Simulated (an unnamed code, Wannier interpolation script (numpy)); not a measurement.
# Strain and the Hall conductivities of Ru

Aim: follow the Hall conductivities of Ru as the cell is strained.

Method: PBE, plane waves, spinors with spin–orbit coupling; Wannier interpolation on the unnamed code's states.

### 1. Starting point

The structure is hexagonal, space group P6_3/mmc (No. 194). The conventional cell has a = 2.706 Å, b = 2.706 Å, c = 4.282 Å, α = 90.00°, β = 90.00°, γ = 120.00°. Nearest to Ru lie 12 Ru at 2.65 to 2.71 Å.

The cell is taken from the Crystallography Open Database. 

### 2. Self-consistent run, the unnamed code

A spin Hall current needs spin–orbit coupling here, so the states are spinors from the start. The run fixes the density and the energy scale for the windows of the Wannier step. A path through the zone is solved too, as a test for the model.

input.yaml

```yaml
crystal:
  lattice:
    - [2.7058, 0.0, 0.0]
    - [-1.3529, 2.3432915376, 0.0]
    - [0.0, 0.0, 4.2819]
  atoms:
    - { symbol: Ru, position: [0.3333333333, 0.6666666667, 0.25] }
    - { symbol: Ru, position: [0.6666666667, 0.3333333333, 0.75] }
kpoints:
  mp_grid: { grid: [9, 9, 5] }
  band_path:
    path:
      - [0.0, 0.0, 0.0]
      - [0.5, 0.0, 0.0]
      - [0.3333333333, 0.3333333333, 0.0]
      - [0.0, 0.0, 0.0]
      - [0.0, 0.0, 0.5]
      - [0.5, 0.0, 0.5]
    npoints: 15
scf:
  occupations: { method: fermi_dirac, width: 0.05 }
  n_extra_bands: 22
  max_iter: 120
hamiltonian:
  xc: pbe
magnetization:
  noncollinear: true
  spin_orbit: true
output:
  write_bands: true
  eigenvalues: true
checkpoint:
  write: ck
```

Launch:

```sh
> dft run input.yaml --threads 2 --pin off --max-ram 5120MiB --backend cpu --events-out ev --progress --plain --runs-dir out
```

Numbers of over 12 decimals in the logs are rounded to 6 here.

Log:

```text
scf.n_extra_bands = 22 over 32 filled bands (N_el = 32.0): the run solves 54 bands
Engine: dft, aarch64-unknown-linux-gnu
Pseudopotentials: kind: paw_fr
Pseudopotential: Ru, paw_fr, valence charge 16, recommended cutoff 420 eV (normal), Ru.paw#standard-fr
Functional definition: PBE
  parameter kappa = 0.804
  parameter beta = 0.066725
  exchange = pbe_x(kappa = kappa, mu = beta*pi^2/3)
[...]
k-point 0: bands = [... 28 lower, 21.7375, 21.7375, 22.0969, 22.0969, 22.2398, 22.2398, 24.6284, 24.6284, ... 18 higher]
  k-point 1: bands = [... 28 lower, 21.4810, 21.4810, 22.6452, 22.6452, 22.7330, 22.7330, 23.5124, 23.5124, ... 18 higher]
  k-point 2: bands = [... 28 lower, 21.0138, 21.0138, 21.4494, 21.4494, 23.6067, 23.6067, 23.6776, 23.6776, ... 18 higher]
  k-point 35: bands = [... 28 lower, 22.1943, 22.1943, 22.7363, 22.7363, 24.7336, 24.7336, 24.7659, 24.7659, ... 18 higher]
[key lines of the parts left out:]
SCF converged after 7 iterations
Magnetization: |M| = 0.0000 μB,  M = (+0.0000, +0.0000, +0.0000) μB
Free energy (F): -11760.550661 eV
Fermi energy:    23.627672 eV
```

It took 13 s on 2 threads of Arm Neoverse V1, shared host; peak memory 0.38 GiB; 25 s of CPU time.

This step gave:

* Fermi energy: 23.63 eV

The run, held to time reversal, converged; its Fermi energy lies at 23.63 eV on this program's zero.

### 3. Overlaps and projections

The dense sums are done on a tight-binding model made from this coarse mesh. The frozen window covers the Fermi energy, where the model has to be best; the outer window reaches high to give the trial orbitals states to project on.

Trial orbitals: Ru 5s, Ru 5p and Ru 4d (36 spinor functions). The windows are counted from the Fermi energy of the run before: outer to 43.7 eV above it, frozen to 3.0 eV.

input.yaml, the sections that differ from step 2:

```yaml
kpoints:
  mp_grid: { grid: [9, 9, 5] }
checkpoint:
  read: ck
output:
  wannier:
    kmesh: [6, 6, 3]
    projections:
      - { species: Ru, l: s, shell: 5 }
      - { species: Ru, l: p, shell: 5 }
      - { species: Ru, l: d, shell: 4 }
    seedname: w
    disentanglement: { window: [15.39, 67.35], frozen_window: [15.39, 26.63] }
# crystal, scf, hamiltonian, magnetization: as in step 2
```

Log:

```text
Ru: the file doesn't list 5p, so it is added from the neutral free atom; the dataset's partial waves leave at most 2.3e-2 of an orbital's norm unspanned inside its sphere
[...]
Crystal: 2 atoms, lattice volume = 27.149 Å³
Basis set: ecut = 420 eV, 537 PW (Γ)
Bands: 54, of which v1, the nominal top of the filled ones, is band 32 counted from 1 (31 counted from 0)
[...]
k-point 0: bands = [... 28 lower, 21.7375, 21.7375, 22.0969, 22.0969, 22.2398, 22.2398, 24.6283, 24.6283, ... 18 higher]
  k-point 1: bands = [... 28 lower, 21.4809, 21.4809, 22.6452, 22.6452, 22.7330, 22.7330, 23.5124, 23.5124, ... 18 higher]
  k-point 2: bands = [... 28 lower, 21.0138, 21.0138, 21.4494, 21.4494, 23.6066, 23.6066, 23.6776, 23.6776, ... 18 higher]
  k-point 35: bands = [... 28 lower, 22.1943, 22.1943, 22.7363, 22.7363, 24.7336, 24.7336, 24.7659, 24.7659, ... 18 higher]
[key lines of the parts left out:]
SCF converged after 3 iterations
Magnetization: |M| = 0.0000 μB,  M = (+0.0000, +0.0000, +0.0000) μB
Free energy (F): -11760.550661 eV
Fermi energy:    23.627653 eV
```

Wall time 35 s (2 threads); peak memory 0.82 GiB.

The run wrote the overlaps, projections and energies for the next step.

### 4. Berry-phase sums

The spin Berry curvature peaks sharply where spin–orbit coupling splits states near the Fermi energy, so the sum is repeated on finer meshes, and a temperature smooths the occupation step.

A script picks the subspace from the projections, lowers the spread by a short descent, and takes spin and orbital operators from the orthonormalised projections. Pairs of states closer than 0.02 eV are damped in the spin and orbital sums (the key broadening serves the optics alone). Meshes are rounded to multiples of the Wannier mesh, and the results are averaged over the point group, which imposes its zeros and equalities. The tops of the windows are set anew from the energies on the Wannier mesh. 

berry.in

```
seed = w
model = projections
fermi_energy = 23.62767
temperature = 300
threads = 2
electrons = 16
meshes = 24 24 12  48 48 24  72 72 36
reduce_mesh = true
outer_window = 15.39 65.95
frozen_window = 15.39 26.63
subspace_iterations = 15
spread_steps = 150
start = atomic
broadening = 0.1
bands_file = bands.tsv
path = 0 0 0  0.5 0 0  0.33333333 0.33333333 0  0 0 0  0 0 0.5  0.5 0 0.5
check_window = 1.5
```

Launch:

```sh
> python berry.py berry.in
```

Log:

```text
Wannier interpolation of Berry-phase quantities

 bands 88, functions 36, k-points 108 (6 6 3), neighbours 8
 states in the outer window: 64 to 70; frozen: 20 to 24
 subspace: Omega_I = 29.8244 A^2 after 15 iterations; least singular value of the projections 3.41e-02; spread descent 150 steps; share on the trial orbitals 0.9880
 total spread 39.2197 A^2
   n      centre (A)                     spread (A^2)
   1   -0.5836    2.0086    1.2684     1.2746
   2    0.4971    2.0078    1.3681     1.2465
   3    1.9030    0.3383    2.9540     1.2620
   4    1.8634    0.3251    3.4860     1.2534
   5   -0.0086    1.8587    0.5571     1.2308
   6    0.0947    1.9053    0.5576     1.2292
[...]
sums are averaged over 48 operations of the point group (24 with time reversal)
 Fermi level of the model for 16 electrons at 300 K: 23.5418 eV (-86 meV from the typed one)

 bands on the path within 1.5 eV of the Fermi level: miss against the run's own, r.m.s. 19.7 meV, largest 154 meV (1087 levels)
 model ready after 41 s

 anomalous Hall conductivity at the Fermi level (S/cm)
   mesh            T = 0: yz          zx          xy    |  T: yz          zx          xy       seconds   points summed
   24   24   12          0.0         0.0         0.0  |         0.0         0.0         0.0      10.6      6912
   48   48   24          0.0         0.0         0.0  |         0.0         0.0         0.0       8.4      5400
   72   72   36          0.0         0.0         0.0  |         0.0         0.0         0.0      23.8     14364
 mesh 24 24 12: spin Hall z:xy x:yz y:zx      -3.8      86.6      18.1; orbital    6821.0    7995.3    5731.3; Nernst   0.000   0.000   0.000
 mesh 48 48 24: spin Hall z:xy x:yz y:zx     104.1      98.0     171.5; orbital    6726.0    7983.8    5705.0; Nernst   0.000   0.000   0.000
 mesh 72 72 36: spin Hall z:xy x:yz y:zx      57.2      88.1     124.5; orbital    6727.0    8027.3    5718.8; Nernst   0.000   0.000   0.000
 largest part removed by the averaging on the shifted mesh 24 24 12 (noise of model and mesh): ahc 33, shc 64, ohc 145

 at the Fermi level, T = 300 K: states below 16.002, density of states 1.638 /eV a cell
[...]
plasma energies xx yy zz (eV):    8.285    8.285    9.277
[...]
spin Hall conductivity ((hbar/e) S/cm); rows current, columns field
   x         0.0        0.0        0.0
             0.0        0.0       88.1
             0.0     -124.5        0.0
   y         0.0        0.0      -88.1
             0.0        0.0        0.0
           124.5        0.0        0.0
   z         0.0       57.2        0.0
           -57.2        0.0        0.0
             0.0        0.0        0.0
 orbital (atom-centred) Hall conductivity ((hbar/e) S/cm); rows current, columns field
   x         0.0        0.0        0.0
             0.0        0.0     8027.3
             0.0    -5718.8        0.0
   y         0.0        0.0    -8027.3
             0.0        0.0        0.0
          5718.8        0.0        0.0
   z         0.0     6727.0        0.0
         -6727.0        0.0        0.0
             0.0        0.0        0.0
[...]
done after 83 s
```

Elapsed: 84 s, on 2 threads; peak memory 0.55 GiB.

Counting electrons on the dense mesh moves the Fermi energy by -86 meV from the typed one; the mesh and smearing of the self-consistent run and the miss of the model all enter. All sums of the script use the moved value.

The model follows the run's bands within 1.5 eV of the Fermi energy to 20 meV r.m.s. and 154 meV at worst, inside the 50 and 400 meV that were set as limits.

On the meshes from coarse to fine the spin Hall component z:xy at 300 K reads -4, 104 and 57 (hbar/e) S/cm. The last step changes it by about 82 %, so the sum is not converged.

T = 300 K, mesh [72, 72, 36]. Spin Hall conductivity against shift of the Fermi energy, zero at the neutral filling; values in (hbar/e) S/cm:

```
shift of the Fermi energy (eV)   z:xy   x:yz   y:zx
                         -1.50   -230  -91.6   -243
                         -1.40   -174   -164   -349
                         -1.30   -275   -178   -319
                         -1.20   -275  -19.9   -130
                         -1.10   -210    124  -25.5
                         -1.00   -232    103  -37.1
                         -0.90   -280    180    109
                         -0.80   -214    276    299
                         -0.65   -174    189    311
                         -0.55   -177    177    302
                         -0.45   -165    149    206
                         -0.35   -153    2.6    119
                         -0.25   -107     11    105
                         -0.15  -48.5   49.6    103
                         -0.05    3.8   66.4    116
                          0.00   57.2   88.1    124
                          0.05   99.2    110    144
                          0.15    132    154    148
                          0.25    211    189    174
                          0.35    209    214    200
                          0.45    266    210    219
                          0.55    278    270    265
                          0.65    370    427    438
                          0.80    332    527    507
                          0.90    185    505    511
                          1.00   49.5    592    571
                          1.10    153    644    641
                          1.20    648    676    699
                          1.30    717    747    794
                          1.40    849    936   1104
                          1.50   1036   1025   1313
```

### 5. SCF on spinors, the unnamed code

The cell is changed (volume strain -0.060, counted from the unstrained cell), and the chain is run anew.

The cell differs from the one that the last finished run ended in (a 2.706 → 2.651 Å, b 2.706 → 2.651 Å, c 4.282 → 4.194 Å).

input.yaml, the sections that differ from step 3:

```yaml
crystal:
  lattice:
    - [2.65056409, 0.0, 0.0]
    - [-1.32528205, 2.29545584, 0.0]
    - [0.0, 0.0, 4.19448976]
  atoms:
    - { symbol: Ru, position: [0.3333333333, 0.6666666667, 0.25] }
    - { symbol: Ru, position: [0.6666666667, 0.3333333333, 0.75] }
kpoints:
  mp_grid: { grid: [9, 9, 5] }
  band_path:
    path:
      - [0.0, 0.0, 0.0]
      - [0.4999999995, -5.0e-10, 0.0]
      - [0.333333333, 0.3333333332, 0.0]
      - [0.0, 0.0, 0.0]
      - [0.0, 0.0, 0.5]
      - [0.4999999995, -5.0e-10, 0.5]
    npoints: 15
output:
  write_bands: true
  eigenvalues: true
checkpoint:
  write: ck
# scf, hamiltonian, magnetization: as in step 3
```

Launch:

```sh
> dft run input.yaml --threads 2 --pin off --max-ram 5120MiB --backend cpu --events-out ev --progress --plain --runs-dir out
```

Log:

```text
[...]
Crystal: 2 atoms, lattice volume = 25.520 Å³
Basis set: ecut = 420 eV, 525 PW (Γ)
Bands: 54, of which v1, the nominal top of the filled ones, is band 32 counted from 1 (31 counted from 0)
Symmetry: 24 space group operations + 24 with time reversal
[...]
k-points: 36 of 405
Projection manifold: j_resolved (fully-relativistic pseudo-atomic orbitals)
[...]
k-point 0: bands = [... 28 lower, 23.3900, 23.3900, 23.7994, 23.7994, 23.9440, 23.9440, 26.5801, 26.5801, ... 18 higher]
  k-point 1: bands = [... 28 lower, 23.1084, 23.1084, 24.4000, 24.4000, 24.4896, 24.4896, 25.3934, 25.3934, ... 18 higher]
  k-point 2: bands = [... 28 lower, 22.6001, 22.6001, 23.1824, 23.1824, 25.4619, 25.4619, 25.5344, 25.5344, ... 18 higher]
  k-point 35: bands = [... 28 lower, 23.9008, 23.9008, 24.4770, 24.4770, 26.6934, 26.6934, 26.7261, 26.7261, ... 18 higher]
[key lines of the parts left out:]
SCF converged after 7 iterations
Magnetization: |M| = 0.0000 μB,  M = (+0.0000, +0.0000, +0.0000) μB
Free energy (F): -11760.390629 eV
Fermi energy:    25.484004 eV
```

The job ended after 11 s (2 threads; peak memory 0.39 GiB; 22 s of CPU time).

Read from the output:

```
Fermi energy : 25.48 eV
```

The run, held to time reversal, converged; its Fermi energy lies at 25.48 eV on this program's zero.

### 6. Wannier functions

The Wannier step is made anew for this run.

Trial orbitals: Ru 5s, Ru 5p and Ru 4d (36 spinor functions). The windows are counted from the Fermi energy of the run before: outer to 45.6 eV above it, frozen to 3.0 eV.

input.yaml, the sections that differ from step 5:

```yaml
kpoints:
  mp_grid: { grid: [9, 9, 5] }
checkpoint:
  read: ck
output:
  wannier:
    kmesh: [6, 6, 3]
    projections:
      - { species: Ru, l: s, shell: 5 }
      - { species: Ru, l: p, shell: 5 }
      - { species: Ru, l: d, shell: 4 }
    seedname: w
    disentanglement:
      window: [16.87, 71.04]
      frozen_window: [16.87, 28.48]
      conv_tol: 1.0e-07
      mix: 0.5
    minimise: true
    conv_tol: 1.0e-05
    max_iter: 1500
    write_tb: true
# crystal, scf, hamiltonian, magnetization: as in step 5
```

Log:

```text
[...]
Crystal: 2 atoms, lattice volume = 25.520 Å³
Basis set: ecut = 420 eV, 525 PW (Γ)
Bands: 54, of which v1, the nominal top of the filled ones, is band 32 counted from 1 (31 counted from 0)
Symmetry: 24 space group operations + 24 with time reversal
[...]
k-points: 36 of 405
Projection manifold: j_resolved (fully-relativistic pseudo-atomic orbitals)
[...]
WARN: <dir> 1880 periodic images of 1586 elements of H(R) lie 4.88e-4 to 1.95e-3 Å beyond their element's nearest image, near the 9.77e-4 Å window within which an element is shared among its images; whether they share it moves the interpolated H(k) by 2.7e-2 eV (Frobenius norm, root mean square over the Brillouin zone); at the model's own mesh points H(k) does not change
[key lines of the parts left out:]
SCF converged after 3 iterations
Magnetization: |M| = 0.0000 μB,  M = (+0.0000, +0.0000, +0.0000) μB
Free energy (F): -11760.390629 eV
Fermi energy:    25.483988 eV
```

Run time: 73 s. Hardware: 2 threads; peak memory 0.8 GiB; 2.3 min of CPU time.

This step gave:

```yaml
gauge_invariant_spread: 27.52 Å²
total_spread: 31.83 Å²
line_searches_of_the_spread: 55
subspace_iterations: 1014
mean_miss_of_frozen_states_between_mesh_points: 0.006335 eV
```

### 7. Sums over the zone

The script again builds its own model from the overlaps and sums it.

berry.in

```
seed = w
model = projections
fermi_energy = 25.48400
temperature = 300
threads = 2
electrons = 16
meshes = 24 24 12  48 48 24  72 72 36
reduce_mesh = true
outer_window = 16.87 70.94
frozen_window = 16.87 28.48
subspace_iterations = 15
spread_steps = 150
start = atomic
l_leaves_out = 3 4  # p shells of the metals
broadening = 0.2
bands_file = bands.tsv
path = 0 0 0  0.5 -5e-10 0  0.33333333 0.33333333 0  0 0 0  0 0 0.5  0.5 -5e-10 0.5
check_window = 1.5
```

Launch:

```sh
> python berry.py berry.in
```

Log:

```text
Wannier interpolation of Berry-phase quantities

 bands 92, functions 36, k-points 108 (6 6 3), neighbours 8
 states in the outer window: 66 to 74; frozen: 20 to 24
 subspace: Omega_I = 28.7019 A^2 after 15 iterations; least singular value of the projections 3.00e-02; spread descent 150 steps; share on the trial orbitals 0.9882
 total spread 37.6823 A^2
   n      centre (A)                     spread (A^2)
   1    0.3415    2.0315    0.8670     1.1470
   2    0.3844    2.0946    1.1208     1.1636
   3    0.9914    0.2819    3.3581     1.1323
   4    0.9910    0.2803    3.3729     1.1249
   5    0.0095    1.8252    1.5417     1.1064
   6   -0.0054    1.7878    0.8440     1.3597
[...]
sums are averaged over 48 operations of the point group (24 with time reversal)
 Fermi level of the model for 16 electrons at 300 K: 25.3844 eV (-100 meV from the typed one)

 bands on the path within 1.5 eV of the Fermi level: miss against the run's own, r.m.s. 20.8 meV, largest 154 meV (878 levels)
 model ready after 38 s

 anomalous Hall conductivity at the Fermi level (S/cm)
   mesh            T = 0: yz          zx          xy    |  T: yz          zx          xy       seconds   points summed
   24   24   12          0.0         0.0         0.0  |         0.0         0.0         0.0      10.7      6912
   48   48   24          0.0         0.0         0.0  |         0.0         0.0         0.0       8.5      5400
   72   72   36          0.0         0.0         0.0  |         0.0         0.0         0.0      24.8     14364
 mesh 24 24 12: spin Hall z:xy x:yz y:zx     -27.5      89.9      62.1; orbital    4650.3    5686.6    4254.9; Nernst   0.000   0.000   0.000
 mesh 48 48 24: spin Hall z:xy x:yz y:zx      96.7     104.6     167.1; orbital    4542.5    5674.4    4221.7; Nernst   0.000   0.000   0.000
 mesh 72 72 36: spin Hall z:xy x:yz y:zx      30.1     101.6     118.0; orbital    4580.4    5685.9    4213.1; Nernst   0.000   0.000   0.000
 largest part removed by the averaging on the shifted mesh 24 24 12 (noise of model and mesh): ahc 21, shc 51, ohc 138

 at the Fermi level, T = 300 K: states below 16.002, density of states 1.480 /eV a cell
[...]
plasma energies xx yy zz (eV):    8.833    8.833    9.768
[...]
spin Hall conductivity ((hbar/e) S/cm); rows current, columns field
   x         0.0        0.0        0.0
             0.0        0.0      101.6
             0.0     -118.0        0.0
   y         0.0        0.0     -101.6
             0.0        0.0        0.0
           118.0        0.0        0.0
   z         0.0       30.1        0.0
           -30.1        0.0        0.0
             0.0        0.0        0.0
 orbital (atom-centred) Hall conductivity ((hbar/e) S/cm); rows current, columns field
   x         0.0        0.0        0.0
             0.0        0.0     5685.9
             0.0    -4213.1        0.0
   y         0.0        0.0    -5685.9
             0.0        0.0        0.0
          4213.1        0.0        0.0
   z         0.0     4580.4        0.0
         -4580.4        0.0        0.0
             0.0        0.0        0.0
[...]
done after 82 s
```

Wall time 82 s (2 threads); peak memory 0.6 GiB; 2.2 min of CPU time.

Counting electrons on the dense mesh moves the Fermi energy by -100 meV from the typed one; the mesh and smearing of the self-consistent run and the miss of the model all enter. All sums of the script use the moved value.

The model follows the run's bands within 1.5 eV of the Fermi energy to 21 meV r.m.s. and 154 meV at worst, inside the 50 and 400 meV that were set as limits.

On the meshes from coarse to fine the spin Hall component z:xy at 300 K reads -28, 97 and 30 (hbar/e) S/cm. The last step changes it by about 221 %, so the sum is not converged.

[end of part 1 of 2]

[Logs and program files are shortened in this print: banners, set-up blocks, solver, clock and traceback lines can be left out without a mark of their own.]

[Logs are printed without paths, hosts, clocks, repeated set-up lines and the standing remarks that a program may print on its own settings, such as how far it seeks lower states.]

[Hosts, paths, dates, database ids (printed as entryN), source tags and the programs' standing remarks are cut or masked in the printed files.]

[Where a cell is said to come from a database of computed structures, the database is the Materials Project.]

[Lattice constants of own cells that a recipe calls measured were typed without a cited source.]
